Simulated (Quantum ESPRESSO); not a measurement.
# Angle-resolved view of the (001) face of NaBi (slab Na3Bi2), part 4 of 7

Wanted: the bands by layer, the work function or ionisation potential, and valence spectra of the (001) face of NaBi (slab Na3Bi2). Spin–orbit coupling is left out of the bands unless a step names it.

Quantum ESPRESSO 7.5; DFT, LDA, plane waves, JTH PAW datasets, scalar-relativistic.

So far. Step 2 (The crystal that the slab is cut from: self-consistent …): The run ends at a pressure of -2.38 GPa. Step 4 (Projected DOS and spectra): At the Fermi level the DOS is 0.67 states/eV a cell, and on the broadened curves Bi 6p holds 87 % of the total there.

### Step 5. Relaxing the atoms

System of this step: Na3Bi2. The cell holds 5 atoms: 3 Na and 2 Bi. Its edges and angles: a = 3.405 Å, b = 3.405 Å, c = 25.734 Å, α = 90.0°, β = 90.0°, γ = 90.0°. It derives from NaBi. How the cell was made: not stoichiometric; both faces alike. Regions: L1, 1 atom (1 Na); L2, 1 atom (1 Bi); L3, 1 atom (1 Na); rest, 2 atoms (1 Bi and 1 Na). Vacuum lies along c.

The cut or typed positions aren't at rest, and spectra shift with geometry, so the relaxation comes first. 1 atoms are held to stand for the bulk.

File relax.in:

```
&control
  calculation = 'relax'
  prefix = 'pes'
  outdir = './tmp'
  pseudo_dir = './pp'
  tprnfor = .true.
  nstep = 45
  forc_conv_thr = 0.00117
/
&system
  ibrav = 0
  nat = 5
  ntyp = 2
  ecutwfc = 45.0
  ecutrho = 360.0
  occupations = 'smearing'
  nbnd = 37
  smearing = 'fd'
  degauss = 0.00367
/
&electrons
  conv_thr = 3e-08
  mixing_beta = 0.3
  electron_maxstep = 120
  mixing_mode = 'local-TF'
/
&ions
/
ATOMIC_SPECIES
Na 22.9898 Na.LDA_PW-JTH.UPF
Bi 208.9804 Bi.LDA_PW-JTH.UPF
CELL_PARAMETERS angstrom
 3.405203620 0.000000000 0.000000000
 0.000000000 3.405203620 0.000000000
 0.000000000 0.000000000 25.734277240
ATOMIC_POSITIONS crystal
Na 0.500000000 0.500000000 0.689130574
Bi 1.000000000 1.000000000 0.594565287
Na 0.500000000 0.500000000 0.500000000 0 0 0
Bi 1.000000000 1.000000000 0.405434713
Na 0.500000000 0.500000000 0.310869426
K_POINTS automatic
10 10 1 0 0 0
```

On the command line:

```
> OMP_NUM_THREADS=1 mpirun -n 4 pw.x -nk 4 -in relax.in > relax.out
```

Output:

```text
[banner, memory and clock lines left out]
Program PWSCF v.7.5 starts

          URL

     file Na.LDA_PW-JTH.UPF: wavefunction(s)  2S 3S 2P 3P renormalized
     file Bi.LDA_PW-JTH.UPF: wavefunction(s)  6S 0S 6P 0P 5D 0D renormalized
     Message from routine setup:
     using ibrav=0 with symmetry is DISCOURAGED, use correct ibrav instead

     G-vector sticks info

     bravais-lattice index     =            0
     lattice parameter (alat)  =       6.4349  a.u.
     unit-cell volume          =    2013.6999 (a.u.)^3
     number of atoms/cell      =            5
     number of atomic types    =            2
     number of electrons       =        57.00
     number of Kohn-Sham states=           37
     kinetic-energy cutoff     =      45.0000  Ry
     charge density cutoff     =     360.0000  Ry
     scf convergence threshold =      3.0E-08
     mixing beta               =       0.3000
     number of iterations used =            8  local-TF  mixing
     energy convergence thresh.=      1.0E-04
     force convergence thresh. =      1.2E-03
     Exchange-correlation= SLA PW NOGX NOGC
                           (   1   4   0   0   0   0   0)
     nstep                     =           45

     celldm(1)=   6.434902  celldm(2)=   0.000000  celldm(3)=   0.000000
     celldm(4)=   0.000000  celldm(5)=   0.000000  celldm(6)=   0.000000

     crystal axes: (cart. coord. in units of alat)
               a(1) = (   1.000000   0.000000   0.000000 )
               a(2) = (   0.000000   1.000000   0.000000 )
               a(3) = (   0.000000   0.000000   7.557339 )

     reciprocal axes: (cart. coord. in units 2 pi/alat)
               b(1) = (  1.000000  0.000000  0.000000 )
               b(2) = (  0.000000  1.000000  0.000000 )
               b(3) = (  0.000000  0.000000  0.132322 )

     PseudoPot. # 1 for Na read from file:
     ./pp/Na.LDA_PW-JTH.UPF
     Pseudo is Projector augmented-wave + core cor, Zval =  9.0
     Generated using ATOMPAW code
     Shape of augmentation charge: SINC**2
     Using radial grid of  969 points,  4 beta functions with:
                l(1) =   0
                l(2) =   0
                l(3) =   1
                l(4) =   1
     Q(r) pseudized with 0 coefficients

     PseudoPot. # 2 for Bi read from file:
     ./pp/Bi.LDA_PW-JTH.UPF
     Pseudo is Projector augmented-wave + core cor, Zval = 15.0
     Generated using ATOMPAW code
     Shape of augmentation charge: BESSEL
     Using radial grid of 1131 points,  6 beta functions with:
                l(1) =   0
                l(2) =   0
                l(3) =   1
                l(4) =   1
                l(5) =   2
                l(6) =   2
     Q(r) pseudized with 0 coefficients

     atomic species   valence    mass     pseudopotential
     Na                9.00    22.98980     Na( 1.00)
     Bi               15.00   208.98040     Bi( 1.00)

     16 Sym. Ops., with inversion, found

   Cartesian axes

     site n.     atom                  positions (alat units)
         1        Na     tau(   1) = (   0.5000000   0.5000000   5.2079932  )
         2        Bi     tau(   2) = (   1.0000000   1.0000000   4.4933313  )
         3        Na     tau(   3) = (   0.5000000   0.5000000   3.7786694  )
         4        Bi     tau(   4) = (   1.0000000   1.0000000   3.0640075  )
         5        Na     tau(   5) = (   0.5000000   0.5000000   2.3493456  )

     number of k points=    21  Fermi-Dirac smearing, width (Ry)=  0.0037
                       cart. coord. in units 2pi/alat
        k(    1) = (   0.0000000   0.0000000   0.0000000), wk =   0.0200000
        k(    2) = (   0.0000000   0.1000000   0.0000000), wk =   0.0800000
        k(    3) = (   0.0000000   0.2000000   0.0000000), wk =   0.0800000
        k(    4) = (   0.0000000   0.3000000   0.0000000), wk =   0.0800000
        k(    5) = (   0.0000000   0.4000000   0.0000000), wk =   0.0800000
        k(    6) = (   0.0000000  -0.5000000   0.0000000), wk =   0.0400000
        k(    7) = (   0.1000000   0.1000000   0.0000000), wk =   0.0800000
        k(    8) = (   0.1000000   0.2000000   0.0000000), wk =   0.1600000
        k(    9) = (   0.1000000   0.3000000   0.0000000), wk =   0.1600000
        k(   10) = (   0.1000000   0.4000000   0.0000000), wk =   0.1600000
        k(   11) = (   0.1000000  -0.5000000   0.0000000), wk =   0.0800000
        k(   12) = (   0.2000000   0.2000000   0.0000000), wk =   0.0800000
        k(   13) = (   0.2000000   0.3000000   0.0000000), wk =   0.1600000
        k(   14) = (   0.2000000   0.4000000   0.0000000), wk =   0.1600000
        k(   15) = (   0.2000000  -0.5000000   0.0000000), wk =   0.0800000
        k(   16) = (   0.3000000   0.3000000   0.0000000), wk =   0.0800000
        k(   17) = (   0.3000000   0.4000000   0.0000000), wk =   0.1600000
        k(   18) = (   0.3000000  -0.5000000   0.0000000), wk =   0.0800000
        k(   19) = (   0.4000000   0.4000000   0.0000000), wk =   0.0800000
        k(   20) = (   0.4000000  -0.5000000   0.0000000), wk =   0.0800000
        k(   21) = (  -0.5000000  -0.5000000   0.0000000), wk =   0.0200000

     Dense  grid:   232509 G-vectors     FFT dimensions: (  40,  40, 300)

     Smooth grid:    82303 G-vectors     FFT dimensions: (  27,  27, 216)

     Initial potential from superposition of free atoms

     starting charge      56.9820, renormalised to      57.0000

     negative rho (up, down):  2.330E-04 0.000E+00
     Starting wfcs are   60 randomized atomic wfcs
     Checking if some PAW data can be deallocated...

     per-process dynamical memory:   164.4 Mb

     Self-consistent Calculation

     iteration #  1     ecut=    45.00 Ry     beta= 0.30
     Davidson diagonalization with overlap
     ethr =  1.00E-02,  avg # of iterations =  7.1

     Threshold (ethr) on eigenvalues was too large:
     Diagonalizing with lowered threshold

     Davidson diagonalization with overlap
     ethr =  8.40E-04,  avg # of iterations =  2.3

     negative rho (up, down):  1.523E-06 0.000E+00

     total energy              =   -2090.54392854 Ry
     estimated scf accuracy    <       0.47599757 Ry

     iteration #  2     ecut=    45.00 Ry     beta= 0.30
     Davidson diagonalization with overlap
     ethr =  8.35E-04,  avg # of iterations =  1.5

     total energy              =   -2090.44209216 Ry
     estimated scf accuracy    <       0.38719667 Ry

     iteration #  3     ecut=    45.00 Ry     beta= 0.30
     Davidson diagonalization with overlap
     ethr =  6.79E-04,  avg # of iterations =  3.4

     total energy              =   -2090.46929076 Ry
[...]
new conv_thr            =       0.0000000023 Ry

ATOMIC_POSITIONS (crystal)
Na               0.5000000000        0.5000000000        0.6848815082
Bi               1.0000000000        1.0000000000        0.5971151866
Na               0.5000000000        0.5000000000        0.5000000000    0   0   0
Bi               1.0000000000        1.0000000000        0.4028848134
Na               0.5000000000        0.5000000000        0.3151184918

     XML data file
     NEW-OLD atomic charge density approx. for the potential

[...]
per-process dynamical memory:   203.2 Mb

     Self-consistent Calculation

[...]
total energy              =   -2090.504035
[... cut ...]
96   4.1524
[...]
k = 0.1000-0.5000 0.0000 ( 10272 PWs)   bands (ev):

[...]
k = 0.2000-0.5000 0.0000 ( 10258 PWs)   bands (ev):

[...]
k = 0.3000-0.5000 0.0000 ( 10282 PWs)   bands (ev):

[...]
k = 0.4000-0.5000 0.0000 ( 10292 PWs)   bands (ev):

[...]
k =-0.5000-0.5000 0.0000 ( 10316 PWs)   bands (ev):

[...]
the Fermi energy is     1.6179 ev

!    total energy              =   -2090.50513660 Ry
     total all-electron energy =     -2090.505137 Ry
[...]
smearing contrib. (-TS)   =      -0.00110134 Ry
     internal energy E=F+TS    =   -2090.50403525 Ry

     The total energy is F=E-TS. E is the sum of the following terms:
     one-electron contribution =   -2895.27175379 Ry
     hartree contribution      =    1449.38699410 Ry
     xc contribution           =     -74.11887696 Ry
     ewald contribution        =     955.24406745 Ry
     one-center paw contrib.   =   -1525.74446605 Ry

     convergence has been achieved in  10 iterations

[...]
Forces acting on atoms (cartesian axes, Ry/au):

     atom    1 type  1   force =     0.00000000    0.00000000   -0.00298081
     atom    2 type  2   force =     0.00000000    0.00000000   -0.00378749
     atom    3 type  1   force =     0.00000000    0.00000000    0.00000000
     atom    4 type  2   force =     0.00000000    0.00000000    0.00378749
     atom    5 type  1   force =     0.00000000    0.00000000    0.00298081

     Total force =     0.006816     Total SCF correction =     0.000005
     Energy error            =      2.9E-04 Ry
     Gradient error          =      3.8E-03 Ry/Bohr

     number of scf cycles    =  13
     number of bfgs steps    =  12

     energy             old  =   -2090.5048485019 Ry
     energy             new  =   -2090.5051365976 Ry

     CASE: energy            _new < energy            _old

     new trust radius        =       0.0315511736 bohr
     new conv_thr            =       0.0000000009 Ry

ATOMIC_POSITIONS (crystal)
Na               0.5000000000        0.5000000000        0.6814721370
Bi               1.0000000000        1.0000000000        0.5962705061
Na               0.5000000000        0.5000000000        0.5000000000    0   0   0
Bi               1.0000000000        1.0000000000        0.4037294939
Na               0.5000000000        0.5000000000        0.3185278630

     XML data file
     NEW-OLD atomic charge density approx. for the potential

[...]
per-process dynamical memory:   203.2 Mb

     Self-consistent Calculation

[...]
total energy              =   -2090.50539395 Ry
     estimated scf accuracy    <       0.00012131 Ry

     iteration #  3     ecut=    45.00 Ry     beta= 0.30
     Davidson diagonalization with overlap
     ethr =  2.13E-07,  avg # of iterations =  4.1

     negative rho (up, down):  1.039E-04 0.000E+00

     total energy              =   -2090.50553009 Ry
     estimated scf accuracy    <       0.00003421 Ry

     iteration #  4     ecut=    45.00 Ry     beta= 0.30
     Davidson diagonalization with overlap
     ethr =  6.00E-08,  avg # of iterations =  3.8

     negative rho (up, down):  1.078E-04 0.000E+00

     total energy              =   -2090.50553063 Ry
     estimated scf accuracy    <       0.00000304 Ry

     iteration #  5     ecut=    45.00 Ry     beta= 0.30
     Davidson diagonalization with overlap
     ethr =  5.34E-09,  avg # of iterations =  5.5

     negative rho (up, down):  1.137E-04 0.000E+00

     total energy              =   -2090.50551735 Ry
     estimated scf accuracy    <       0.00000104 Ry

     iteration #  6     ecut=    45.00 Ry     beta= 0.30
     Davidson diagonalization with overlap
     ethr =  1.82E-09,  avg # of iterations =  4.1

     negative rho (up, down):  1.202E-04 0.000E+00

     total energy              =   -2090.50551868 Ry
     estimated scf accuracy    <       0.00000044 Ry

     iteration #  7     ecut=    45.00 Ry     beta= 0.30
     Davidson diagonalization with overlap
     ethr =  7.76E-10,  avg # of iterations =  3.1

     negative rho (up, down):  1.269E-04 0.000E+00

     total energy              =   -2090.50551842 Ry
     estimated scf accuracy    <       0.00000014 Ry

     iteration #  8     ecut=    45.00 Ry     beta= 0.30
     Davidson diagonalization with overlap
     ethr =  2.42E-10,  avg # of iterations =  3.7

     negative rho (up, down):  1.305E-04 0.000E+00

     total energy              =   -2090.50551844 Ry
     estimated scf accuracy    <       0.00000002 Ry

     iteration #  9     ecut=    45.00 Ry     beta= 0.30
     Davidson diagonalization with overlap
     ethr =  2.83E-11,  avg # of iterations =  4.4

     negative rho (up, down):  1.312E-04 0.000E+00

     total energy              =   -2090.50551842 Ry
     estimated scf accuracy    <          2.0E-09 Ry

     iteration # 10     ecut=    45.00 Ry     beta= 0.30
     Davidson diagonalization with overlap
     ethr =  3.53E-12,  avg # of iterations =  4.6

     negative rho (up, down):  1.299E-04 0.000E+00

     End of self-consistent calculation

[...]
k = 0.0000-0.5000 0.0000 ( 10306 PWs)   bands (ev):

[...]
k = 0.1000 0.3000 0.0000 ( 10248 PWs)   bands (ev):

[...]
k = 0.1000 0.4000 0.0000 ( 10243 PWs)   bands (ev):

[...]
k = 0.1000-0.5000 0.0000 ( 10272 PWs)   bands (ev):

[...]
4.5577   4.8819   4.9878   5.9156   6.3353

          k = 0.2000 0.2000 0.0000 ( 10268 PWs)   bands (ev):

[...]
4.3593   5.1568   5.3781   6.4956   6.9436

          k = 0.2000 0.3000 0.0000 ( 10277 PWs)   bands (ev):

[...]
4.8433   5.5294   5.7617   6.1494   6.3519

          k = 0.2000 0.4000 0.0000 ( 10293 PWs)   bands (ev):

[...]
4.1326   5.0879   5.7292   6.1101   6.4496

          k = 0.2000-0.5000 0.0000 ( 10258 PWs)   bands (ev):

[...]
4.1923   4.6660   4.9115   6.2465   6.6574

          k = 0.3000 0.3000 0.0000 ( 10284 PWs)   bands (ev):

[...]
5.3303   6.0402   6.1206   6.3633   6.6383

          k = 0.3000 0.4000 0.0000 ( 10296 PWs)   bands (ev):

[...]
4.6852   5.6195   6.1563   6.2748   6.5579

          k = 0.3000-0.5000 0.0000 ( 10282 PWs)   bands (ev):

   -50.8861 -50.8861 -50.4243 -23.4113 -23.4113 -23.3939 -23.3938 -23.3917
   -23.3917 -22.9610 -22.9419 -22.9080 -20.8209 -20.8202 -20.7404 -20.7400
   -20.7172 -20.7169 -20.7009 -20.7006 -20.6294 -20.6282  -8.0064  -7.9597
    -1.7265  -1.5950   0.7466   0.8931   0.9887   1.4826   3.9745   4.4634
     4.7451   5.2122   5.3842   5.9667   6.0663

          k = 0.4000 0.4000 0.0000 ( 10296 PWs)   bands (ev):

   -50.8857 -50.8857 -50.4239 -23.4053 -23.4053 -23.4048 -23.4048 -23.3925
   -23.3925 -22.9550 -22.9545 -22.9070 -20.8315 -20.8306 -20.7330 -20.7329
   -20.7327 -20.7322 -20.6629 -20.6629 -20.6359 -20.6344  -7.7668  -7.7185
    -0.7394  -0.6591  -0.6162  -0.5617   1.0184   1.7449   4.5815   4.827
```

Run time: 14 min. Hardware: 4 MPI ranks of Intel Xeon Platinum 8488C (Sapphire Rapids), shared host.

The steps of the relaxation:

```csv
step,energy less that of the first step (eV),largest force (eV/Å)
1,0.0000,0.3426
2,-0.0068,0.3175
3,-0.0141,0.3129
4,-0.0242,0.2992
5,-0.0377,0.2741
6,-0.0544,0.2263
7,-0.0712,0.1567
8,-0.0784,0.1354
9,-0.0792,0.1283
10,-0.0803,0.1266
11,-0.0820,0.1183
12,-0.0846,0.1094
13,-0.0885,0.0974
14,-0.0937,0.0809
15,-0.1003,0.0685
16,-0.1083,0.0621
17,-0.1162,0.0454
18,-0.1197,0.0297
19,-0.1198,0.0222
```

The atoms that moved most (Å):

```csv
atom,dx,dy,dz,length
Na5,0.000,0.000,0.393,0.393
Na1,0.000,0.000,-0.393,0.393
Bi4,0.000,0.000,0.100,0.100
Bi2,0.000,0.000,-0.100,0.100
```

The relaxed structure:

```xyz
5
Lattice="3.4052 0.0000 0.0000 0.0000 3.4052 0.0000 0.0000 0.0000 25.7343" Properties=species:S:1:pos:R:3
Na    1.7026    1.7026   17.3408
Bi    3.4052    3.4052   15.2004
Na    1.7026    1.7026   12.8671
Bi    3.4052    3.4052   10.5338
Na    1.7026    1.7026    8.3935
```

This step gave:

```
free energy  : -28442.8027 eV
Fermi energy : 1.644 eV
```

The relaxation ends 24 meV an atom lower, with a reported largest force of 0.022 eV/Å.

(Continued in part 5 of 7.)

[Logs are printed without paths, hosts, clocks, repeated set-up lines and the standing remarks that a program may print on its own settings, such as how far it seeks lower states.]

[Hosts, paths, dates, database ids (printed as entryN), source tags and the programs' standing remarks are cut or masked in the printed files.]

[Maps of the electrostatic potential energy from the unnamed code leave out the sawtooth potential of an applied field or a dipole correction, so their vacuum need not be flat; work functions include it.]
